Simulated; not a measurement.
# Cost against accuracy in the optics of CaH2S2 (model structure)

Settings are changed, step by step, from a base run on CaH2S2 (model structure). The structure is a model built here, which may or may not match a known phase.

Method: DFT, PBE, plane-wave PAW, default files, scalar-relativistic, independent-particle optical response without local fields.

This is a report of a sequence of runs, with most program output left out.

## 1. The starting structure

The cell holds 5 atoms: 1 Ca, 2 S and 2 H. Its edges and angles: a = 4.270 Å, b = 4.270 Å, c = 33.814 Å, α = 90.0°, β = 90.0°, γ = 120.0°. All O replaced by S in a single layer of CaH2O2. Vacuum lies along c. The height across the vacuum is the one that the program set for its solve, not the one typed.

## 2. Relaxation

Spectra hang on bond lengths, so the cell is first brought to its minimum.

This step: DFT, PBE, plane-wave PAW, default files, scalar-relativistic, relaxation.

input.yaml reads:

```yaml
crystal:
  lattice:
    - [4.26994, 0.0, 0.0]
    - [-2.13497, 3.69787651, 0.0]
    - [0.0, 0.0, 20.208727]
  atoms:
    - { symbol: Ca, position: [0.66666667, 0.33333333, 0.5] }
    - { symbol: S, position: [0.0, 0.0, 0.56768318] }
    - { symbol: S, position: [0.33333333, 0.66666667, 0.43231682] }
    - { symbol: H, position: [0.0, 0.0, 0.62388825] }
    - { symbol: H, position: [0.33333333, 0.66666667, 0.37611175] }
  periodic: [true, true, false]
kpoints:
  mp_grid: { grid: [7, 7, 1] }
scf:
  occupations: { method: fermi_dirac, width: 0.05 }
hamiltonian:
  xc: pbe
  pseudopotentials: { kind: paw }
output:
  forces: true
  stress: true
relax:
  f_tol: 0.02
  max_steps: 50
  cell: {}
```

Started as:

```sh
> dft run input.yaml --threads 4 --pin off --max-ram 8192MiB --backend cpu --events-out ev --progress --plain --runs-dir out
```

Run time: 15 s. Hardware: 4 threads of Intel Xeon Platinum 8488C (Sapphire Rapids), shared host; peak memory 0.8 GiB; 49 s of CPU time.

With the open boundary the program solves in a cell lengthened to 33.8 Å along the normal; volumes below are of that cell.

Step by step:

```csv
step,energy less that of the first step (eV),largest force component (eV/Å),volume (Å³)
1,0.0000,9.5567,533.92
2,-1.3560,3.6564,546.45
3,-1.6014,1.0996,563.01
4,-1.7098,0.1706,563.74
5,-1.7113,0.0265,566.29
6,-1.7114,0.0230,568.31
7,-1.7114,0.0214,569.40
8,-1.7114,0.0060,570.09
9*,-1.7138,0.0076,570.09
```

Relaxation steps marked * repeat the geometry before them on a plane-wave basis chosen anew for their cell, so energy and pressure can jump there.

The run keeps the 12 symmetry operations that it works with, so distortions that break them were not tested.

```csv
cell as run,before,after,change
a (Å),4.270,4.412,+3.3 %
b (Å),4.270,4.412,+3.3 %
```

The atoms that moved most (Å, along periodic axes as changes of fractional coordinates times the final cell, across vacuum about the mean position):

```csv
atom,dx,dy,dz,length
H5,0.000,0.000,-0.157,0.157
H4,0.000,0.000,0.157,0.157
S2,0.000,0.000,-0.056,0.056
S3,0.000,0.000,0.056,0.056
```

Final coordinates:

```xyz
5
Lattice="4.4122 0.0000 0.0000 -2.2061 3.8211 0.0000 0.0000 0.0000 33.8145" Properties=species:S:1:pos:R:3
Ca    2.2061    1.2737   10.1044
S     0.0000    0.0000   11.4157
S     0.0000    2.5474    8.7930
H     0.0000    0.0000   12.7653
H     0.0000    2.5474    7.4434
```

The relaxation ends with a largest force component of 0.0076 eV/Å.

## 3. Spectrum

With the density converged, the vertical transitions are summed over the zone.

This step: DFT, PBE, plane-wave PAW, default files, scalar-relativistic, independent-particle optical response without local fields.

input.yaml reads:

```yaml
crystal:
  lattice:
    - [4.4121855135, 0.0, 0.0]
    - [-2.2060927567, 3.8210647409, 0.0]
    - [0.0, 0.0, 20.32]
  atoms:
    - { symbol: Ca, position: [0.6666666667, 0.3333333333, 0.5] }
    - { symbol: S, position: [0.0, 0.0, 0.5645356852] }
    - { symbol: S, position: [0.3333333333, 0.6666666667, 0.4354643148] }
    - { symbol: H, position: [0.0, 0.0, 0.6309532727] }
    - { symbol: H, position: [0.3333333333, 0.6666666667, 0.3690467273] }
kpoints:
  mp_grid: { grid: [7, 7, 1] }
scf:
  occupations: { method: fixed }
hamiltonian:
  xc: pbe
  pseudopotentials: { kind: paw }
output:
  optics:
    e_range: [0, 12]
    de: 0.05
    sigma: 0.15
    nscf_kmesh: { grid: [12, 12, 1] }
    bands: { spectra_wanted_up_to: 12 }
```

Elapsed: 21 s, on 4 threads; peak memory 1.4 GiB; 77 s of CPU time.

Numbers from this step:

```
static polarisability along x                         : 1.291 Å
onset (0.5 % absorbance, or the direct gap if higher) : 3.851 eV
strongest absorbance peak                             : 6.993 eV
peak absorbance                                       : 11.66 %
least direct gap on the mesh                          : 3.849 eV
bands summed                                          : 57
spectra valid up to                                   : 15.66 eV
program's estimate of the k-sum error in Im epsilon   : 0.04 %
electrons in the f-sum                                : 17.64
```

The absorbance of the free sheet, E ∥ x or y has structure finer than the step of the table below, so its rows give means over 0.5 eV, whole bins alone (the curve runs from 0 to 12 eV). Peaks (eV: height): 5.75: 8.80, 7.00: 11.7, 7.55: 9.87, 9.45: 8.79.

The absorbance of the free sheet, E ∥ x or y by photon energy; means over each step:

photon energy (eV), absorbance of the free sheet, E ∥ x or y (%) and a bar:
```
      3.0        0.0 
      3.5        0.0 
      4.0        0.7 ##
      4.5        4.1 ############
      5.0        6.2 ##################
      5.5        7.0 ####################
      6.0        6.0 #################
      6.5        7.1 ####################
      7.0       10.5 ##############################
      7.5        8.9 #########################
      8.0        7.9 #######################
      8.5        6.2 ##################
      9.0        6.0 #################
      9.5        8.2 #######################
     10.0        6.5 ###################
     10.5        6.3 ##################
     11.0        5.8 #################
     11.5        5.1 ###############
```

## 4. Open boundary along the normal

Images of the sheet along the normal can still act on each other, so their distance or their coupling is changed.

input.yaml: that of step 3 with these lines changed.

```diff
@@ -11,2 +11,3 @@
     - { symbol: H, position: [0.3333333333, 0.6666666667, 0.3690467273] }
+  periodic: [true, true, false]
 kpoints:
```

Run time: 38 s. Hardware: 4 threads; peak memory 1.7 GiB.

Read-outs, printed or worked out from the files:

| Quantity | Value |
| --- | --- |
| static polarisability along x | 1.290 Å |
| onset (0.5 % absorbance, or the direct gap if higher) | 3.852 eV |
| strongest absorbance peak | 6.996 eV |
| peak absorbance | 11.57 % |
| least direct gap on the mesh | 3.851 eV |
| bands summed | 75 |
| spectra valid up to | 16.12 eV |
| electrons in the f-sum | 17.71 |

The absorbance of the free sheet has structure finer than the step of the table below, so its rows give means over 0.5 eV, whole bins alone (the curve runs from 0 to 12 eV). Peaks (eV: height): base run 5.75: 8.80, 7.00: 11.7, 7.55: 9.87, 9.45: 8.79; open boundary along the normal 5.75: 8.75, 7.00: 11.6, 7.60: 9.78, 9.70: 8.48, 10.30: 7.22.

The runs together. Table of absorbance of the free sheet by photon energy; means over each step:

```csv
photon energy (eV),base run (%),open boundary along the normal (%)
3.0,0,0
3.5,0.0209,0.0204
4.0,0.682,0.683
4.5,4.08,4.09
5.0,6.24,6.25
5.5,7.01,6.95
6.0,6.00,6.12
6.5,7.08,7.04
7.0,10.5,10.4
7.5,8.89,8.95
8.0,7.92,8.10
8.5,6.18,6.08
9.0,6.00,5.98
9.5,8.23,8.25
10.0,6.55,6.41
10.5,6.35,6.49
11.0,5.84,6.00
11.5,5.12,4.90
```

The static polarisability stays at 1.29 Å, the least direct gap stays at 3.85 eV, the onset stays at 3.85 eV and the strongest peak hardly moves (6.993 to 6.996 eV), at 1.8 times the base run's time.

## 5. Settings drawn wide

A run with unusual but legal settings.

input.yaml, the sections that differ from step 4:

```yaml
crystal:
  lattice:
    - [4.4121855135, 0.0, 0.0]
    - [-2.2060927567, 3.8210647409, 0.0]
    - [0.0, 0.0, 20.32]
  atoms:
    - { symbol: Ca, position: [0.6666666667, 0.3333333333, 0.5] }
    - { symbol: S, position: [0.0, 0.0, 0.5645356852] }
    - { symbol: S, position: [0.3333333333, 0.6666666667, 0.4354643148] }
    - { symbol: H, position: [0.0, 0.0, 0.6309532727] }
    - { symbol: H, position: [0.3333333333, 0.6666666667, 0.3690467273] }
kpoints:
  mp_grid: { grid: [6, 6, 1] }
hamiltonian:
  xc: pbe
  pseudopotentials: { kind: paw, source: dft }
accuracy: high
# scf, output: as in step 4
```

It took 50 s on 4 threads; peak memory 1.9 GiB; 3 min of CPU time.

The run finished with changed settings (accuracy = "high", kpoints.mp_grid.grid = [6, 6, 1] and hamiltonian.pseudopotentials = {"kind": "paw", "source": "dft"}); it serves as a test.

The static polarisability stays at 1.29 Å, the least direct gap stays at 3.85 eV, the onset stays at 3.85 eV and the strongest peak stays at 6.99 eV, at 2.4 times the base run's time.

The absorbance of the free sheet has structure finer than the step of the table below, so its rows give means over 0.25 eV, whole bins alone (the curve runs from 0 to 12 eV). Peaks (eV: height): sound run 5.750: 8.80, 7.000: 11.7, 7.550: 9.87, 9.450: 8.79; this run 5.750: 8.82, 7.000: 11.6, 7.550: 9.85, 9.450: 8.78, 10.250: 7.53.

The runs together. Table of absorbance of the free sheet by photon energy; means over each step:

```csv
photon energy (eV),sound run (%),this run (%)
3.25,0,0
3.50,0.00346,0.00347
3.75,0.227,0.228
4.00,0.777,0.778
4.25,1.14,1.14
4.50,4.54,4.53
4.75,5.91,5.91
5.00,6.28,6.28
5.25,6.29,6.27
5.50,6.65,6.64
5.75,8.22,8.24
6.00,5.46,5.47
6.25,5.37,5.37
6.50,6.66,6.63
6.75,9.97,9.95
7.00,11.2,11.2
7.25,8.63,8.64
7.50,9.22,9.21
7.75,8.59,8.60
8.00,7.65,7.62
8.25,8.26,8.25
8.50,6.24,6.29
8.75,3.89,3.89
9.00,5.98,5.90
9.25,8.43,8.46
9.50,8.52,8.52
9.75,6.81,6.81
10.00,6.39,6.38
10.25,7.20,7.21
10.50,6.18,6.19
10.75,5.64,5.64
11.00,5.87,5.86
11.25,5.77,5.77
11.50,4.94,4.93
11.75,5.49,5.44
```

## 6. Results

```json
{
 "static polarisability along x": "1.29 Å",
 "onset (0.5 % absorbance, or the direct gap if higher)": "3.85 eV",
 "strongest absorbance peak": "6.99 eV",
 "peak absorbance": "11.7 %"
}
```

What this shows: The static polarisability changes by under 1 % in “open boundary along the normal”. In the base run the highest peak of the absorbance is 11.7 % of normally incident light, at 6.99 eV (E ∥ x, up to 12 eV). Excitons and phonon-assisted transitions are missing, and so are local fields; PBE gaps are as a rule too small, which pulls the onset down and the polarisability up. In the base run ε includes the program's bounded estimate of what the bands above those summed add. In the base run the cell is 20.3 Å high, and the in-plane polarisability is (ε − 1) times that height over 4π; a run in another cell uses its own height.

[Logs are printed without paths, hosts, clocks, repeated set-up lines and the standing remarks that a program may print on its own settings, such as how far it seeks lower states.]

[Hosts, paths, dates, database ids (printed as entryN), source tags and the programs' standing remarks are cut or masked in the printed files.]
